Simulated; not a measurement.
# Na (Im-3m): phonon-mediated transition temperature

Wanted: λ, ω_log and Tc of Na (Im-3m). The cell shown first is a relaxed one, from steps not shown here.

Calculated with an electronic-structure code; DFT PBE, scalar-relativistic, plane waves, PseudoDojo norm-conserving pseudopotentials, in the first sound run; inputs show where later runs differ.

### 1. The cell after earlier relaxation steps

Symmetry: Im-3m, No. 229, cubic system. Conventional cell: a = 4.201 Å, b = 4.201 Å, c = 4.201 Å, α = 90.00°, β = 90.00°, γ = 90.00°. Nearest to Na lie 8 Na at 3.64 Å.

### 2. Resistivity: PseudoDojo files

The run that gives the couplings also evaluates McMillan's and Allen and Dynes's formulas and, where asked, the Eliashberg equations, over a range of μ*.

The input, input.yaml:

```yaml
crystal:
  lattice:
    - [-2.1007022276, 2.1007022276, 2.1007022276]
    - [2.1007022276, -2.1007022276, 2.1007022276]
    - [2.1007022276, 2.1007022276, -2.1007022276]
  atoms:
    - { symbol: Na, position: [0.0, 0.0, 0.0] }
kpoints:
  mp_grid: { grid: [8, 8, 8] }
hamiltonian:
  xc: pbe
  pseudopotentials: { kind: nc, accuracy: standard }
scf:
  occupations: { method: methfessel_paxton, width: 0.2 }
output:
  eigenvalues: true
phonons:
  method: dfpt
  qmesh: [2, 2, 2]
  temperatures: { t_max: 1000, t_step: 50 }
  qpath:
    path:
      - [[0.0, 0.0, 0.0], [0.5, -0.5, 0.5], [0.0, 0.0, 0.5], [0.0, 0.0, 0.0], [0.25, 0.25, 0.25], [0.5, -0.5, 0.5]]
      - [[0.25, 0.25, 0.25], [0.0, 0.0, 0.5]]
    npoints: 10
  electrical_resistivity:
    mesh: [12, 12, 12]
    temperatures: [20.0, 50.0, 80.0, 100.0, 150.0, 200.0, 273.0, 300.0, 400.0, 500.0, 600.0, 800.0]
  superconductivity: { mesh: [12, 12, 12], eliashberg_equations: false }
```

The run is started by

```
$ dft run input.yaml --threads 4 --pin off --max-ram 10240MiB --backend cpu --events-out ev --progress --plain --runs-dir out
```

Numbers of over 12 decimals in the logs are rounded to 6 here.

Log:

```text
Engine: dft, x86_64-unknown-linux-gnu
Pseudopotentials: kind: nc
Pseudopotential: Na, nc, valence charge 9, recommended cutoff 1197.300995 eV (normal), Na.nc.paw (PseudoDojo's, or run here from an input of PseudoDojo's; its table is named by hamiltonian.pseudopotentials.accuracy)
Functional definition: PBE
  parameter kappa = 0.804
  parameter beta = 0.066725
  exchange = pbe_x(kappa = kappa, mu = beta*pi^2/3)
  correlation = pbe_c(beta = beta)
Crystal: 1 atoms, lattice volume = 37.081 Å³
Basis set: ecut = 1197.300995 eV, 3511 PW (Γ), exchange–correlation on 90×90×90 points (8 copies of the dense FFT grid, shifted against one another)
Bands: 9, of which v1, the nominal top of the filled ones, is band 5 counted from 1 (4 counted from 0)
Symmetry: 48 space group operations
k-points: 29 of 512
Non-local potential: Na, projectors of the file, l = 0: 2, l = 1: 2
Initial density: superposition of atomic densities (chi_scale 0.1, normalization cell)
Initial wavefunctions: pseudopotential atomic-orbital guess
Functional: x = pbe(κ = 0.804, μ = 0.219515), c = pbe(β = 0.066725)
SCF iter   1: F=—  HF=-1243.935929 eV  |F-HF|=—  |Δ(HF+E_count)|=         —  Δρ=4.42e-3  dr2=1.19e-2  ethr=3.10e-3  ⟨swp⟩=5.2  Hψ=1743  notcnv=0
preconditioner: auto → none  [insulator: Δε(μ)=0.254 eV  Ē_g=7.889 eV  σ=0.200 eV  W_gap=0.86  n_scr=12 (ndim 8)  ℏωp=6.1 eV  f_vac=0.000  D(μ)=0.84/eV (n_scr^D=0)  ε∞_Penn≈1.6]
SCF iter   2: F=—  HF=-1243.933628 eV  |F-HF|=—  |Δ(HF+E_count)|=   2.30e-3  S|Δr|=    0.00e0  Δρ=1.96e-3  dr2=2.18e-3  ethr=1.32e-4  ⟨swp⟩=1.1  Hψ=507  notcnv=0
SCF iter   3: F=—  HF=-1243.933567 eV  |F-HF|=—  |Δ(HF+E_count)|=   6.16e-5  S|Δr|=    0.00e0  Δρ=3.17e-4  dr2=4.77e-5  ethr=2.43e-5  ⟨swp⟩=1.0  Hψ=251  notcnv=0
SCF iter   4: F=—  HF=-1243.933579 eV  |F-HF|=—  |Δ(HF+E_count)|=   1.25e-5  S|Δr|=    0.00e0  Δρ=4.17e-5  dr2=1.94e-7  ethr=5.31e-7  ⟨swp⟩=1.9  Hψ=320  notcnv=0
SCF iter   5: F=—  HF=-1243.933614 eV  |F-HF|=—  |Δ(HF+E_count)|=   3.51e-5  S|Δr|=    0.00e0  Δρ=7.46e-6  dr2=5.20e-9  ethr=2.15e-9  ⟨swp⟩=2.6  Hψ=377  notcnv=0
SCF iter   6: F=—  HF=-1243.933614 eV  |F-HF|=—  |Δ(HF+E_count)|=   1.99e-9  S|Δr|=    0.00e0  Δρ=3.74e-7  dr2=1.39e-11  ethr=5.78e-11  ⟨swp⟩=2.0  Hψ=367  notcnv=0
SCF iter   7: F=-1243.933614 eV  HF=-1243.933614 eV  |F-HF|=4.55e-13  |Δ(HF+E_count)|=  2.11e-11  S|Δr|=    0.00e0  Δρ=1.65e-8  dr2=1.54e-14  ethr=1.00e-12  ⟨swp⟩=6.4  Hψ=982  notcnv=0
SCF 1 converged in 7 iterations: F = -1243.933614 eV  dr2 = 1.54e-14
NSCF: frozen V_eff on 29 k-points
NSCF: frozen V_eff on 59 k-points
DFPT response loops at q = (0, 0, 0) (fractional): preconditioner auto → Kerker (q_TF=auto, 2.155 Å⁻¹) (partly filled bands, converged f_vac=0.000); β = 1.00, the filter's whole step (`scf.mixing.beta` (0.50) is not read by the response loops under this deck's `scf.mixing.preconditioner`; to damp them name `kerker` or `kerker_dos`, under which they read `scf.mixing.beta`, and type it under 1.00, their step now; both keys bind the ground state too); Broyden in place of MSR1
NSCF: frozen V_eff on 300 k-points
DFPT response loops at q = (0, 0, -0.5) (fractional): mixed as the last ones told, above
NSCF: frozen V_eff on 118 k-points
DFPT response loops at q = (-0.5, -0.5, -0.5) (fractional): mixed as the last ones told, above
SCF iter   1: F=—  HF=-1243.935929 eV  |F-HF|=—  |Δ(HF+E_count)|=         —  Δρ=4.42e-3  dr2=1.19e-2  ethr=3.10e-3  ⟨swp⟩=5.2  Hψ=1743  notcnv=0
SCF iter   2: F=—  HF=-1243.933628 eV  |F-HF|=—  |Δ(HF+E_count)|=   2.30e-3  S|Δr|=    0.00e0  Δρ=1.96e-3  dr2=2.18e-3  ethr=1.32e-4  ⟨swp⟩=1.1  Hψ=507  notcnv=0
SCF iter   3: F=—  HF=-1243.933567 eV  |F-HF|=—  |Δ(HF+E_count)|=   6.16e-5  S|Δr|=    0.00e0  Δρ=3.17e-4  dr2=4.77e-5  ethr=2.43e-5  ⟨swp⟩=1.0  Hψ=251  notcnv=0
SCF iter   4: F=—  HF=-1243.933579 eV  |F-HF|=—  |Δ(HF+E_count)|=   1.25e-5  S|Δr|=    0.00e0  Δρ=4.17e-5  dr2=1.94e-7  ethr=5.31e-7  ⟨swp⟩=1.9  Hψ=320  notcnv=0
SCF iter   5: F=—  HF=-1243.933614 eV  |F-HF|=—  |Δ(HF+E_count)|=   3.51e-5  S|Δr|=    0.00e0  Δρ=7.46e-6  dr2=5.20e-9  ethr=2.15e-9  ⟨swp⟩=2.6  Hψ=377  notcnv=0
SCF iter   6: F=—  HF=-1243.933614 eV  |F-HF|=—  |Δ(HF+E_count)|=   1.99e-9  S|Δr|=    0.00e0  Δρ=3.74e-7  dr2=1.39e-11  ethr=5.78e-11  ⟨swp⟩=2.0  Hψ=367  notcnv=0
SCF iter   7: F=-1243.933614 eV  HF=-1243.933614 eV  |F-HF|=6.82e-13  |Δ(HF+E_count)|=  3.64e-12  S|Δr|=    0.00e0  Δρ=1.69e-8  dr2=1.60e-14  ethr=1.00e-12  ⟨swp⟩=2.4  Hψ=521  notcnv=0
SCF 2 converged in 7 iterations: F = -1243.933614 eV  dr2 = 1.60e-14
NSCF: frozen V_eff on 72 k-points
SCF converged after 7 iterations
Stability not checked: this state was not tested for a lower state beside it, because cold or Methfessel-Paxton smearing, or corrected tetrahedra, fill the levels in a way that the test cannot read (fill_not_monotonic; see scf.lower_state_search)
Free energy (F): -1243.933614 eV
Harris-Foulkes:  -1243.933614 eV  (|F-HF|=4.55e-13)
Internal energy: -1243.931699 eV  (E = F + TS)
E sigma→0 (E₀):  -1243.933135 eV
Entropy (-TS):   -0.001915 eV (-1.915 meV/atom)
Fermi energy:    1.752226 eV
--- Per-component energies (eV) ---
  E_band       = -241.759045
  E_kinetic    = 756.458193
  E_local      = -1458.379663  (includes V_loc(G=0)·N_el)
  E_nonlocal   = -402.785043
  E_hartree    = 552.551191
  E_xc         = -186.624179
  E_vxc        = -242.154912  (∫ρ·V_xc dr)
  E_ewald      = -505.152198
  E_smearing   = -0.001915  (= −TS)
  E_closure    = 0.000000  (closes the sum)
  Σ components = -1243.933614   (vs F -1243.933614, Δ=0.00e0)
--- Band table (eV; the first three rows and the last of 29) ---
  k-point 0: bands = ["-51.3248", "-23.2378", "-23.2378", "-23.2378", "-1.5958", "13.4570", "13.4570", "13.4570", "14.4400"]
  k-point 1: bands = ["-51.3245", "-23.2431", "-23.2396", "-23.2378", "-1.3213", "10.8306", "12.2198", "12.6239", "13.0586"]
  k-point 2: bands = ["-51.3238", "-23.2557", "-23.2438", "-23.2378", "-0.5064", "7.7018", "10.9515", "11.6476", "11.8801"]
  k-point 28: bands = ["-51.3212", "-23.2636", "-23.2636", "-23.2636", "6.2108", "6.2108", "6.5747", "6.5747", "6.5747"]
--- Phonons (Γ-DFPT): 1 representative perturbation + reference (Σ response iterations 4) ---
  ASR residual: 1.468e-2 → 0.000e0 eV/Å²; symmetrization residual: 3.469e-18 eV/Å²
  ASR residual per site (eV/Å²): 1.47e-2
  Γ frequencies (cm⁻¹): 0.00 0.00 0.00
--- Phonons (arbitrary-q DFPT): 3 irreducible q on the 2×2×2 mesh ---
  q = [0.0000, 0.0000, 0.0000] (star 1, of the zone-centre solve; hermiticity 2.49e-26, symmetrization 9.46e-16): -0.00 -0.00 -0.00
[...]
500.00      7.0139e0              no      7.0139e0      7.0139e0      7.0139e0        7.0422e0          1.2171e1
    600.00      8.4392e0              no      8.4392e0      8.4392e0      8.4392e0        8.4738e0          1.4635e1
    800.00      1.1298e1              no      1.1298e1      1.1298e1      1.1298e1        1.1346e1          1.9566e1
  mean free path at 20 K (of a tensor a third of its trace): 6324 nm by what each carries, 6131 by the Fermi surface alone
  Hall coefficient in a weak field at 20 K (a third of the trace): -2.316e-10 m³/C (as a tensor it moves by 4.8 % between the two finest meshes); by each state's relaxation time: -2.590e-10 m³/C; by a constant relaxation time: -2.308e-10 m³/C
  mean free path at 50 K (of a tensor a third of its trace): 408 nm by what each carries, 395 by the Fermi surface alone
  Hall coefficient in a weak field at 50 K (a third of the trace): -2.352e-10 m³/C (as a tensor it moves by 2.9 % between the two finest meshes); by each state's relaxation time: -2.470e-10 m³/C; by a constant relaxation time: -2.312e-10 m³/C
  mean free path at 80 K (of a tensor a third of its trace): 169 nm by what each carries, 166 by the Fermi surface alone
  Hall coefficient in a weak field at 80 K (a third of the trace): -2.328e-10 m³/C (as a tensor it moves by 2.3 % between the two finest meshes); by each state's relaxation time: -2.369e-10 m³/C; by a constant relaxation time: -2.312e-10 m³/C
  mean free path at 100 K (of a tensor a third of its trace): 122 nm by what each carries, 120 by the Fermi surface alone
  Hall coefficient in a weak field at 100 K (a third of the trace): -2.317e-10 m³/C (as a tensor it moves by 2.1 % between the two finest meshes); by each state's relaxation time: -2.341e-10 m³/C; by a constant relaxation time: -2.311e-10 m³/C
  mean free path at 150 K (of a tensor a third of its trace): 72.9 nm by what each carries, 72.2 by the Fermi surface alone
  Hall coefficient in a weak field at 150 K (a third of the trace): -2.304e-10 m³/C (as a tensor it moves by 1.8 % between the two finest meshes); by each state's relaxation time: -2.318e-10 m³/C; by a constant relaxation time: -2.311e-10 m³/C
  mean free path at 200 K (of a tensor a third of its trace): 52.7 nm by what each carries, 52.3 by the Fermi surface alone
  Hall coefficient in a weak field at 200 K (a third of the trace): -2.300e-10 m³/C (as a tensor it moves by 1.8 % between the two finest meshes); by each state's relaxation time: -2.313e-10 m³/C; by a constant relaxation time: -2.311e-10 m³/C
  mean free path at 273 K (of a tensor a third of its trace): 37.8 nm by what each carries, 37.5 by the Fermi surface alone
  Hall coefficient in a weak field at 273 K (a third of the trace): -2.299e-10 m³/C (as a tensor it moves by 1.7 % between the two finest meshes); by each state's relaxation time: -2.311e-10 m³/C; by a constant relaxation time: -2.311e-10 m³/C
  mean free path at 300 K (of a tensor a third of its trace): 34.3 nm by what each carries, 34.0 by the Fermi surface alone
  Hall coefficient in a weak field at 300 K (a third of the trace): -2.299e-10 m³/C (as a tensor it moves by 1.8 % between the two finest meshes); by each state's relaxation time: -2.311e-10 m³/C; by a constant relaxation time: -2.311e-10 m³/C
  mean free path at 400 K (of a tensor a third of its trace): 25.5 nm by what each carries, 25.3 by the Fermi surface alone
  Hall coefficient in a weak field at 400 K (a third of the trace): -2.298e-10 m³/C (as a tensor it moves by 1.8 % between the two finest meshes); by each state's relaxation time: -2.311e-10 m³/C; by a constant relaxation time: -2.311e-10 m³/C
  mean free path at 500 K (of a tensor a third of its trace): 20.3 nm by what each carries, 20.1 by the Fermi surface alone
  Hall coefficient in a weak field at 500 K (a third of the trace): -2.298e-10 m³/C (as a tensor it moves by 1.8 % between the two finest meshes); by each state's relaxation time: -2.311e-10 m³/C; by a constant relaxation time: -2.311e-10 m³/C
  mean free path at 600 K (of a tensor a third of its trace): 16.9 nm by what each carries, 16.7 by the Fermi surface alone
  Hall coefficient in a weak field at 600 K (a third of the trace): -2.298e-10 m³/C (as a tensor it moves by 1.8 % between the two finest meshes); by each state's relaxation time: -2.311e-10 m³/C; by a constant relaxation time: -2.311e-10 m³/C
  mean free path at 800 K (of a tensor a third of its trace): 12.6 nm by what each carries, 12.5 by the Fermi surface alone
  Hall coefficient in a weak field at 800 K (a third of the trace): -2.298e-10 m³/C (as a tensor it moves by 1.8 % between the two finest meshes); by each state's relaxation time: -2.311e-10 m³/C; by a constant relaxation time: -2.311e-10 m³/C
  the resistivity times a path that all electrons share, by the Fermi surface of the deck's mesh alone (a third of the trace): 1.413e-15 Ω·m²
  not converged in the mesh (λ; λ_tr; the resistivity at 20 K by 2.46 %; the resistivity at 50 K by 12.46 %; the resistivity at 80 K by 13.07 %; the resistivity at 100 K by 13.16 %; the resistivity at 150 K by 13.10 %; the resistivity at 200 K by 12.98 %; the resistivity at 273 K by 12.92 %; the resistivity at 300 K by 12.94 %; the resistivity at 400 K by 13.07 %; the resistivity at 500 K by 13.21 %; the resistivity  [...]
  vibrations of 8 cells: unjudged by the run; compare a larger repeat
  the changes of the potential over all sites missed a rigid shift's by 0.00 % (the site terms' by 0.00 %)
  between the force constants' wavevectors the phonons are obtained by Fourier interpolation alone: along a vector of fewer than three repeats the shortest translation of the supercell is 7.277 Å, and under 9.096 Å the phonon self-energy is left out by default: enlarge phonons.supercell (under dfpt, phonons.qmesh)
--- Superconductivity: potentials and phonons of a 2×2×2 supercell ---
  pairing by harmonic phonons, in the closed forms alone; spin fluctuations are left out, and so is spin–orbit coupling
           mesh         λ    ħω_log (meV)  μ* declared at (meV)
       12×12×12    0.2188          10.475               11.817
          6×6×6    0.2221          11.097               12.074
          3×3×3    0.2255          12.130               12.973
  λ by the species' shares of the modes' patterns: Na 0.2188
  transition temperature on the deck's mesh (K), isotropic and anisotropic, restricted to the Fermi surface (FSR) and over the full bandwidth (FBW), and the last with the density of states resolved in a narrower window:
        μ*   McMillan   Allen–Dynes      iso. FSR      iso. FBW    aniso. FSR    aniso. FBW  narrow window
      0.08      0.005         0.005             -             -             -             -              -
      0.10      0.001         0.001             -             -             -             -              -
      0.12      0.000         0.000             -             -             -             -              -
      0.13      0.000         0.000             -             -             -             -              -
      0.14      0.000         0.000             -             -             -             -              -
      0.16      0.000         0.000             -             -             -             -              -
      0.20          -             -             -             -             -             -              -
  not judged without the Eliashberg equations: between neighbouring meshes, the two finest first, λ moves by 1.47 % and 1.55 %
  vibrations of 8 cells: unjudged by the run; compare a larger repeat
  the changes of the potential over all sites missed a rigid shift's by 0.00 % (the site terms' by 0.00 %)
  between the force constants' wavevectors the phonons are obtained by Fourier interpolation alone: along a vector of fewer than three repeats the shortest translation of the supercell is 7.277 Å, and under 9.096 Å the phonon self-energy is left out by default: enlarge phonons.supercell (under dfpt, phonons.qmesh)
```

It took 18 s on 4 threads of Intel Xeon Platinum 8488C (Sapphire Rapids), shared host; peak memory 1.4 GiB.

Numbers from this step:

* volume per atom: 37.08 Å³
* metallic on mesh: yes
* gap on the k-mesh: 0 eV
* zero point energy: 0.01560 eV/cell
* share of imaginary modes in the plain interpolation between solved wavevectors: 0
* highest frequency, solved or plainly interpolated: 125.6 cm⁻¹
* Debye temperature (second moment): 165 K
* resistivity at 300 K: 4.155 μΩ cm
* coupling constant λ: 0.2188
* density of states at the Fermi level: 0.2401 states/eV a spin and cell
* log mean phonon energy ħω_log: 10.48 meV
* transport coupling constant λ_tr: 0.1257, 0.1257, 0.1257 (xx, yy, zz)
* Drude plasma energy: 5.972, 5.972, 5.972 eV (xx, yy, zz)
* resistivity times mean free path: 14.13, 14.13, 14.13 × 10⁻¹⁶ Ω m² (xx, yy, zz)
* second-moment phonon energy ħω₂: 11.82 meV
* coupling λ by branch: 0.0434, 0.0243, 0.151 (branches by rank of frequency)

An empty cell: under 1 mK by a formula, or no transition down to the floor of the Eliashberg search. Transition temperatures:

| μ* | McMillan Tc (K) | Allen–Dynes Tc (K) |
| --- | --- | --- |
| 0.08 | 0.00506 | 0.00509 |
| 0.1 | - | - |
| 0.12 | - | - |
| 0.13 | - | - |
| 0.14 | - | - |
| 0.16 | - | - |
| 0.2 | - | - |

[end of part 1 of 2]

[Logs are printed without paths, hosts, clocks, repeated set-up lines and the standing remarks that a program may print on its own settings, such as how far it seeks lower states.]

[Hosts, paths, dates, database ids (printed as entryN), source tags and the programs' standing remarks are cut or masked in the printed files.]
